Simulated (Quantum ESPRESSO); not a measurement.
# LiF (Griceite): pressure against volume, fitted and tested on a withheld row

System: LiF (Griceite), 1 Li and 1 F in the cell, space group Fm-3m. From the study “LiF (Griceite): mode Grüneisen parameters from a pressure series”.

Method: DFT LDA, scalar-relativistic, plane waves, PseudoDojo norm-conserving pseudopotentials (Quantum ESPRESSO 7.5). Settings shared by all rows: cutoff 92 Ry, 8×8×8 k-mesh, fixed occupations, SCF threshold 1.00e-12 Ry.

Each row is one run; the cell is scaled evenly and the fractional positions agree within 0.0002.

Results; the value marked ? is withheld (times on 4 MPI ranks of Arm Neoverse V1, shared host):

```csv
volume (Å³/atom),pressure (GPa),time
6.3278,?,1.6 s
6.4899,15.98,1.7 s
6.6738,11.98,1.7 s
6.8863,7.98,1.6 s
7.1374,3.98,1.7 s
7.4429,-0.01,1.7 s
7.8342,-4.01,2.6 s
```

**Question.** Fit the rows given and predict the pressure at volume = 6.3278 Å³/atom.

**Law.** The bulk modulus is B = −dP/d ln V, and it changes with volume, so the pressure is fitted as a parabola in u = ln(V/6.8863). In symbols, P = c0 + c1 u + c2 u², with pressure in GPa.

**Fit.** Least squares on 6 rows gives c0 = 8.0215, c1 = -120.796 and c2 = 214.97.

```csv
volume (Å³/atom),u,computed,fit,computed − fit
6.4899,-0.059287,15.98,15.939,0.041
6.6738,-0.031345,11.98,12.019,-0.039
6.8863,0,7.98,8.021,-0.041
7.1374,0.035815,3.98,3.971,0.009
7.4429,0.077727,-0.01,-0.069,0.059
7.8342,0.12896,-4.01,-3.982,-0.028
```

At V = 6.8863, where u = 0, the slope gives B = −dP/d ln V = 121 GPa. The fit crosses zero pressure at u = 0.0769, V = 7.437 Å³/atom.

**Prediction.** At volume = 6.3278 Å³/atom, u = -0.084581, so the law predicts 19.776 GPa. The computed value is 19.99 GPa, 0.214 above the prediction (1.1 % of it). The row lies beyond the fitted rows, so this is an extrapolation. The miss is 5.4 times the rms residual of the fit, 0.039.

[Host names and launcher messages were left out of these logs when they were recorded.]

[Logs are printed without paths, hosts, clocks, repeated set-up lines and the standing remarks that a program may print on its own settings, such as how far it seeks lower states.]

[Hosts, paths, dates, database ids (printed as entryN), source tags and the programs' standing remarks are cut or masked in the printed files.]
